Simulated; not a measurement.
# TlBr (Pm-3m): a band-gap study from PBE to G0W0 at the band limit

Wanted: the gap of TlBr (Pm-3m) by functionals, hybrids and G0W0, carried to the basis limit, with what remains uncertain.

Program: an electronic-structure code. Level of theory: density functionals, hybrids, G0W0, plane waves, PAW. Results are calculated unless marked as measured.

Most raw output is cut from this account.

In doubt: masses and optical values from hybrid runs of this build are listed as unsure (step 12), which bears on the screening that GW takes from such a start.

### Step 1. The structure

Symmetry: Pm-3m, No. 221, cubic system. Conventional cell: a = 3.980 Å, b = 3.980 Å, c = 3.980 Å, α = 90.00°, β = 90.00°, γ = 90.00°. Nearest to Tl lie 8 Br at 3.45 Å. Br has 8 Tl at 3.45 Å nearest. Farther neighbours and most contacts between anions are not listed.

As a file:

```cif
data_structure
_symmetry_space_group_name_H-M 'Pm-3m'
_symmetry_Int_Tables_number 221
_cell_length_a 3.9800
_cell_length_b 3.9800
_cell_length_c 3.9800
_cell_angle_alpha 90.000
_cell_angle_beta 90.000
_cell_angle_gamma 90.000
_cell_volume 63.04
loop_
_atom_site_label
_atom_site_type_symbol
_atom_site_symmetry_multiplicity
_atom_site_Wyckoff_symbol
_atom_site_fract_x
_atom_site_fract_y
_atom_site_fract_z
_atom_site_occupancy
Tl1 Tl 1 a 0.00000 0.00000 0.00000 1
Br1 Br 1 b 0.50000 0.50000 0.50000 1
```

The cell and positions come from the Crystallography Open Database and are kept as given unless a step says otherwise. Spin-orbit coupling is left out unless a step names it.

### Step 2. PBE bands

The cheap functional maps the bands first; the places of the edges decide which points the dearer methods must see.

This step: DFT, PBE, plane waves, PAW; PAW set soft_1.

File input.yaml:

```yaml
crystal:
  lattice:
    - [3.98, 0.0, 0.0]
    - [0.0, 3.98, 0.0]
    - [0.0, 0.0, 3.98]
  atoms:
    - { symbol: Tl, position: [0.0, 0.0, 0.0] }
    - { symbol: Br, position: [0.5, 0.5, 0.5] }
kpoints:
  mp_grid: { grid: [6, 6, 6] }
  band_path:
    path:
      - [[0.0, 0.0, 0.0], [0.0, 0.5, 0.0], [0.5, 0.5, 0.0], [0.0, 0.0, 0.0], [0.5, 0.5, 0.5], [0.0, 0.5, 0.0]]
      - [[0.5, 0.5, 0.5], [0.5, 0.5, 0.0]]
    npoints: 10
hamiltonian:
  xc: pbe
  pseudopotentials: { kind: paw, paw: { folder: soft_1 } }
scf:
  occupations: { method: fermi_dirac, width: 0.02 }
  n_extra_bands: 4
output:
  eigenvalues: true
```

Launch:

```bash
$ dft run input.yaml --threads 24 --pin off --max-ram 82944MiB --backend cuda --events-out ev --progress --plain --runs-dir out --devices 1 --max-vram 78GiB
```

Run time: 2.2 s. Hardware: 1 × NVIDIA GB200 (shared by 2 runs) with 24 threads of Arm Neoverse V2, shared host; peak memory 1 GiB; 2 s of CPU time.

This step gave:

```yaml
filled_bands: 10
gap: 1.862 eV
valence_top_at: X
conduction_bottom_at: X
least_direct_gap: 1.862 eV
```

The gap is direct, at (0.000, 0.500, 0.000).

The electronic bands at the labelled points (eV, zero at the top of the highest nominally filled band):

```
    point  band 7  band 8  band 9  band 10  band 11  band 12  band 13  band 14
        Γ   -4.65   -1.30   -1.30    -1.30     7.01     7.01     7.23     7.23
  halfway   -5.10   -1.07   -1.07    -0.92     4.08     6.49     6.49     7.39
        X   -5.54   -0.80   -0.80     0.00     1.86     5.77     5.77     8.01
  halfway   -5.00   -2.10   -1.12    -0.76     3.40     5.12     6.39     8.67
        M   -3.75   -2.93   -2.93    -0.72     4.87     4.87     7.39     7.69
  halfway   -4.99   -2.19   -0.92    -0.37     3.63     5.45     6.50     8.64
        Γ   -4.65   -1.30   -1.30    -1.30     7.01     7.01     7.23     7.23
  halfway   -4.73   -1.85   -1.85    -0.58     4.45     4.45     4.92     9.99
        R   -2.75   -1.92   -1.92    -1.92     2.15     2.15     2.15    12.81
  halfway   -4.47   -2.07   -1.43    -1.40     3.49     3.64     5.83     9.76
        X   -5.54   -0.80   -0.80     0.00     1.86     5.77     5.77     8.01
jump to R   -2.75   -1.92   -1.92    -1.92     2.15     2.15     2.15    12.81
  halfway   -3.34   -2.50   -2.50    -1.38     3.42     3.42     4.13     9.70
        M   -3.75   -2.93   -2.93    -0.72     4.87     4.87     7.39     7.69
```

### Step 3. LDA

Another semilocal functional, at almost no cost, to see the spread among them.

This step: DFT, LDA, plane waves, PAW; PAW set soft_1.

input.yaml, the sections that differ from step 2:

```yaml
kpoints:
  mp_grid: { grid: [6, 6, 6] }
  band_path:
    path: [[0.0, 0.0, 0.0], [0.0, 0.5, 0.0], [0.5, 0.5, 0.0], [0.5, 0.5, 0.5]]
    npoints: 1
hamiltonian:
  xc: lda
  pseudopotentials: { kind: paw, paw: { folder: soft_1 }, xc_functional: pbe }
scf:
  occupations: { method: fixed }
  n_extra_bands: 4
# crystal, output: as in step 2
```

The job ended after 1.4 s (1 × NVIDIA GB200 (shared by 2 runs) with 24 threads; peak memory 0.97 GiB; 1.5 s of CPU time).

Numbers from this step:

* gap: 1.674 eV
* valence top at: X
* conduction bottom at: X
* least direct gap: 1.674 eV

The gap stands −0.19 eV against PBE.

### Step 4. PBE+SOC

Spin-orbit coupling can split or shift the edges; a non-collinear run measures by how much.

This step: DFT, PBE with spin-orbit coupling, plane waves, PAW; PAW set soft_1.

input.yaml, the sections that differ from step 3:

```yaml
hamiltonian:
  xc: pbe
  pseudopotentials: { kind: paw_fr, paw: { folder: soft_1 } }
scf:
  occupations: { method: fixed }
  n_extra_bands: 8
magnetization:
  noncollinear: true
  spin_orbit: true
# crystal, kpoints, output: as in step 3
```

It took 2.9 s on 1 × NVIDIA GB200 (shared by 2 runs) with 24 threads; peak memory 1 GiB.

This step gave:

| Item | Value |
| --- | --- |
| gap | 1.250 eV |
| valence top at | X |
| conduction bottom at | R |
| least direct gap | 1.652 eV |

The gap stands −0.61 eV against PBE, and the conduction bottom moves to (0.500, 0.500, 0.500).

### Step 5. HSE06

HSE06 mixes in a quarter of exact exchange at short range. Exchange couples all pairs of k points, which makes a full band path dear, so levels are read on the mesh and at chosen points.

This step: DFT, HSE06, plane waves, PAW; PAW set soft_1.

input.yaml, the sections that differ from step 4:

```yaml
kpoints:
  mp_grid: { grid: [4, 4, 4] }
  band_path:
    path: [[0.0, 0.0, 0.0], [0.0, 0.5, 0.0], [0.5, 0.5, 0.0], [0.5, 0.5, 0.5]]
    npoints: 1
hamiltonian:
  xc: hse06
  pseudopotentials: { kind: paw, paw: { folder: soft_1 } }
scf:
  occupations: { method: fixed }
  n_extra_bands: 4
# crystal, output: as in step 4
# magnetization: removed
```

Run time: 4 s. Hardware: 1 × NVIDIA GB200 (shared by 2 runs) with 24 threads; peak memory 1.1 GiB.

This step gave:

* gap: 2.548 eV
* valence top at: X
* conduction bottom at: X
* least direct gap: 2.548 eV

The gap stands +0.69 eV against PBE.

### Step 6. PBE0

PBE0 keeps its quarter of exact exchange at all distances, which suits crystals with ε∞ near 4 best.

This step: DFT, PBE0, plane waves, PAW; PAW set soft_1.

Changes to input.yaml since step 5:

```diff
@@ -14,3 +14,3 @@
 hamiltonian:
-  xc: hse06
+  xc: pbe0
   pseudopotentials: { kind: paw, paw: { folder: soft_1 } }
```

Elapsed: 3.5 s, on 1 × NVIDIA GB200 (shared by 2 runs) with 24 threads; peak memory 1.2 GiB.

This step gave:

```
gap                  : 3.183 eV
valence top at       : X
conduction bottom at : X
least direct gap     : 3.183 eV
```

The gap stands +1.32 eV against PBE.

### Step 7. DDH-PBE0

Here the share of exact exchange is set once to one over ε∞ of the semilocal ground state, the screening that GW applies at long range.

This step: DFT, dielectric-dependent PBE0 (fraction 1/eps_inf of PBE), plane waves, PAW; PAW set soft_1.

Changes to input.yaml since step 6:

```diff
@@ -8,2 +8,3 @@
     - { symbol: Br, position: [0.5, 0.5, 0.5] }
+  host: atoms
 kpoints:
@@ -14,3 +15,6 @@
 hamiltonian:
-  xc: pbe0
+  xc:
+    exchange: pbe
+    correlation: pbe
+    exx: { coeff: inverse_dielectric }
   pseudopotentials: { kind: paw, paw: { folder: soft_1 } }
```

The job ended after 5.9 s (1 × NVIDIA GB200 (shared by 2 runs) with 24 threads; peak memory 1.2 GiB).

This step gave:

- gap: 2.728 eV
- valence top at: X
- conduction bottom at: X
- least direct gap: 2.728 eV
- exact-exchange fraction: 0.1660

The gap stands +0.87 eV against PBE; the share of exchange is 0.166, one over an ε∞ of 6.0.

### Step 8. Dielectric tensor

ε∞ sets how strongly the crystal screens. Perturbation theory gives it with local fields and without a sum over empty bands.

This step: dielectric response by perturbation theory, PBE, plane waves, PAW; PAW set soft_1.

File input.yaml:

```yaml
crystal:
  lattice:
    - [3.98, 0.0, 0.0]
    - [0.0, 3.98, 0.0]
    - [0.0, 0.0, 3.98]
  atoms:
    - { symbol: Tl, position: [0.0, 0.0, 0.0] }
    - { symbol: Br, position: [0.5, 0.5, 0.5] }
kpoints:
  mp_grid: { grid: [6, 6, 6] }
hamiltonian:
  xc: pbe
  pseudopotentials: { kind: paw, paw: { folder: soft_1 } }
scf:
  occupations: { method: fixed }
dielectric: {}
```

The job ended after 4.1 s (1 × NVIDIA GB200 (shared by 2 runs) with 24 threads; peak memory 1.1 GiB).

This step gave:

- stated error of ε∞: 0.024

One over ε∞ averages 0.17, under the quarter of exact exchange in PBE0, which by this rule of thumb may open the gap too far.

High-frequency dielectric tensor:

```
6.03 0.00 0.00
0.00 6.03 0.00
0.00 0.00 6.03
```

### Step 9. G0W0, 4×4×4 mesh, 66 empty bands, screening to 60 eV, PAW set soft_1 files

G0W0 replaces the xc potential by the self-energy, built once from these orbitals. Only a window of levels is corrected, while the sums run over the empty bands that the input names. This step takes PAW set soft_1 files.

This step: G0W0 on PBE, plane waves, PAW; PAW set soft_1.

input.yaml, the sections that differ from step 8:

```yaml
kpoints:
  mp_grid: { grid: [4, 4, 4] }
gw:
  n_empty_bands: 66
  ecut_chi: 60
  qp_bands: [v2, c2]
  qp_kpoints: band_edges
  screening: { model: contour_deformation }
# crystal, hamiltonian, scf: as in step 8
# dielectric: removed
```

The job ended after 2.8 s (1 × NVIDIA GB200 (shared by 2 runs) with 24 threads; peak memory 1.1 GiB; 3.9 s of CPU time).

Numbers from this step:

```yaml
bands_summed: 76
rpa_eps_infinity_on_this_mesh_eigenvalues: 6.590, 6.590, 6.590
plane_waves_in_the_screening_matrix: 81
g0w0_gap_on_the_mesh: 2.636 eV
k_of_the_valence_top: 0, 0, -0.5
k_of_the_conduction_bottom: 0, 0, -0.5
starting_gap_on_the_mesh: 1.855 eV
least_direct_g0w0_gap_on_the_computed_points: 2.636 eV
```

The gap on the mesh goes from 1.86 eV to 2.64 eV, a correction of +0.78 eV. Between the two edge states, bare exchange in place of the xc potential would open the gap by 5.75 eV, and correlation takes back 4.96 eV.

### Step 10. G0W0, 4×4×4 mesh, 188 empty bands, screening to 120 eV, PAW set soft_1 files

Bands and screening cutoff are moved together, since each hides the error of the other.

Changes to input.yaml since step 9:

```diff
@@ -16,4 +16,4 @@
 gw:
-  n_empty_bands: 66
-  ecut_chi: 60
+  n_empty_bands: 188
+  ecut_chi: 120
   qp_bands: [v2, c2]
```

Wall time 3.7 s (1 × NVIDIA GB200 (shared by 2 runs) with 24 threads); peak memory 1.2 GiB; 6.3 s of CPU time.

This step gave:

| Quantity | Value |
| --- | --- |
| bands summed | 198 |
| RPA ε∞ on this mesh (eigenvalues) | 6.580, 6.580, 6.580 |
| plane waves in the screening matrix | 179 |
| G0W0 gap on the mesh | 2.823 eV |
| k of the valence top | 0, 0, -0.5 |
| k of the conduction bottom | 0, 0, -0.5 |
| starting gap on the mesh | 1.855 eV |
| least direct G0W0 gap on the computed points | 2.823 eV |

Against the run with 4×4×4 mesh, 66 empty bands, screening to 60 eV, PAW set soft_1 files, the gap moves by +0.19 eV.

### Step 11. G0W0, 4×4×4 mesh, 404 empty bands, screening to 200 eV, PAW set soft_1 files

Changes to input.yaml since step 10:

```diff
@@ -16,4 +16,4 @@
 gw:
-  n_empty_bands: 188
-  ecut_chi: 120
+  n_empty_bands: 404
+  ecut_chi: 200.0
   qp_bands: [v2, c2]
```

Run time: 4.3 s. Hardware: 1 × NVIDIA GB200 (shared by 2 runs) with 24 threads; peak memory 1.5 GiB; 9.8 s of CPU time.

Numbers from this step:

| Quantity | Value |
| --- | --- |
| bands summed | 414 |
| RPA ε∞ on this mesh (eigenvalues) | 6.578, 6.578, 6.578 |
| plane waves in the screening matrix | 437 |
| q-points in the mesh | 64 |
| G0W0 gap on the mesh | 2.981 eV |
| k of the valence top | 0, 0, -0.5 |
| k of the conduction bottom | 0, 0, -0.5 |
| starting gap on the mesh | 1.855 eV |
| Z at the valence top | 0.7598 |
| Z at the conduction bottom | 0.8020 |
| least direct G0W0 gap on the computed points | 2.981 eV |

Against the run with 4×4×4 mesh, 188 empty bands, screening to 120 eV, PAW set soft_1 files, the gap moves by +0.16 eV.

Limits: finite bands, cutoff and mesh; no spin-orbit coupling; coarse k mesh. v1 is the top filled band, c1 the lowest empty one. The levels before and after the correction (eV, zero at the valence-band top of each column):

```
           conduction bottom  valence top
Kohn-Sham               1.86         0.00
     G0W0               2.98         0.00
```

```
                   level  occupation  energy (eV)
Kohn-Sham  (0 0 -0.5) v2           2       -0.799
Kohn-Sham  (0 0 -0.5) v1           2        0.000
Kohn-Sham  (0 0 -0.5) c1           0        1.855
Kohn-Sham  (0 0 -0.5) c2           0        5.762
     G0W0  (0 0 -0.5) v2           2       -0.781
     G0W0  (0 0 -0.5) v1           2        0.000
     G0W0  (0 0 -0.5) c1           0        2.981
     G0W0  (0 0 -0.5) c2           0        7.111
```

The parts of the quasiparticle energy at the two band edges (eV; QP = start + Σx + Σc − Vxc):

```
      run               edge  start      Σx     Σc     Vxc     Z    QP
 76 bands        valence top   5.26  -19.00   1.89  -16.67  0.77  4.81
 76 bands  conduction bottom   7.11   -6.82  -3.08  -10.24  0.80  7.45
198 bands        valence top   5.26  -19.00   1.52  -16.67  0.76  4.45
198 bands  conduction bottom   7.11   -6.82  -3.26  -10.24  0.80  7.27
414 bands        valence top   5.26  -19.00   1.28  -16.67  0.76  4.21
414 bands  conduction bottom   7.11   -6.82  -3.34  -10.24  0.80  7.19
```

### Step 12. G0W0@HSE06, 4×4×4 mesh, 188 empty bands, screening to 120 eV, PAW set soft_1 files

One-shot GW remembers its start. Another functional's orbitals and levels show by how much. Bands and cutoff differ from the step before, so it is read against an earlier run that matches them.

This step: G0W0 on HSE06, plane waves, PAW; PAW set soft_1.

Changes to input.yaml since step 11:

```diff
@@ -11,3 +11,3 @@
 hamiltonian:
-  xc: pbe
+  xc: hse06
   pseudopotentials: { kind: paw, paw: { folder: soft_1 } }
@@ -16,4 +16,4 @@
 gw:
-  n_empty_bands: 404
-  ecut_chi: 200.0
+  n_empty_bands: 188
+  ecut_chi: 120
   qp_bands: [v2, c2]
```

It took 7.8 s on 1 × NVIDIA GB200 (shared by 2 runs) with 24 threads; peak memory 1.3 GiB.

Numbers from this step:

| Item | Value |
| --- | --- |
| bands summed | 198 |
| RPA ε∞ on this mesh (eigenvalues) | 4.983, 4.983, 4.983 |
| plane waves in the screening matrix | 179 |
| G0W0 gap on the mesh | 3.218 eV |
| k of the valence top | 0, 0, -0.5 |
| k of the conduction bottom | 0, 0, -0.5 |
| starting gap on the mesh | 2.548 eV |
| least direct G0W0 gap on the computed points | 3.218 eV |

Against the run with 4×4×4 mesh, 188 empty bands, screening to 120 eV, PAW set soft_1 files on PBE, the gap moves by +0.40 eV, while the start moved by +0.69 eV.

### Step 13. G0W0@PBE, 4×4×4 mesh, 188 empty bands, screening to 120 eV, plasmon pole, PAW set soft_1 files

A plasmon pole stands in for the full frequency dependence of the screening; this run shows what that costs in accuracy.

This step: G0W0 on PBE, plane waves, PAW; PAW set soft_1.

input.yaml, the sections that differ from step 12:

```yaml
hamiltonian:
  xc: pbe
  pseudopotentials: { kind: paw, paw: { folder: soft_1 } }
gw:
  n_empty_bands: 188
  ecut_chi: 120
  qp_bands: [v2, c2]
  qp_kpoints: band_edges
  screening: { model: godby_needs }
# crystal, kpoints, scf: as in step 12
```

The job ended after 3.1 s (1 × NVIDIA GB200 (shared by 2 runs) with 24 threads; peak memory 1.2 GiB).

This step gave:

* bands summed: 198
* plasmon-pole fit frequency: 20.91 eV
* RPA ε∞ on this mesh (eigenvalues): 6.580, 6.580, 6.580
* plane waves in the screening matrix: 179
* G0W0 gap on the mesh: 2.806 eV
* k of the valence top: 0, 0, -0.5
* k of the conduction bottom: 0, 0, -0.5
* starting gap on the mesh: 1.855 eV
* least direct G0W0 gap on the computed points: 2.806 eV

Against the run with 4×4×4 mesh, 188 empty bands, screening to 120 eV, PAW set soft_1 files, the gap moves by −0.017 eV.

(Part 1 of 2 ends here.)

[Paths, hosts, dates, memory and timing lines, banners, echoed tables and standing remarks are left out of the program output.]

[Logs are printed without paths, hosts, clocks, repeated set-up lines and the standing remarks that a program may print on its own settings, such as how far it seeks lower states.]

[Runs of the session that timed out or met a known fault of the program may be left out.]

[Cells called generated may have been cut or substituted from an entry of the Crystallography Open Database or the Materials Project.]

[Hosts, paths, dates, database ids (printed as entryN), source tags and the programs' standing remarks are cut or masked in the printed files.]
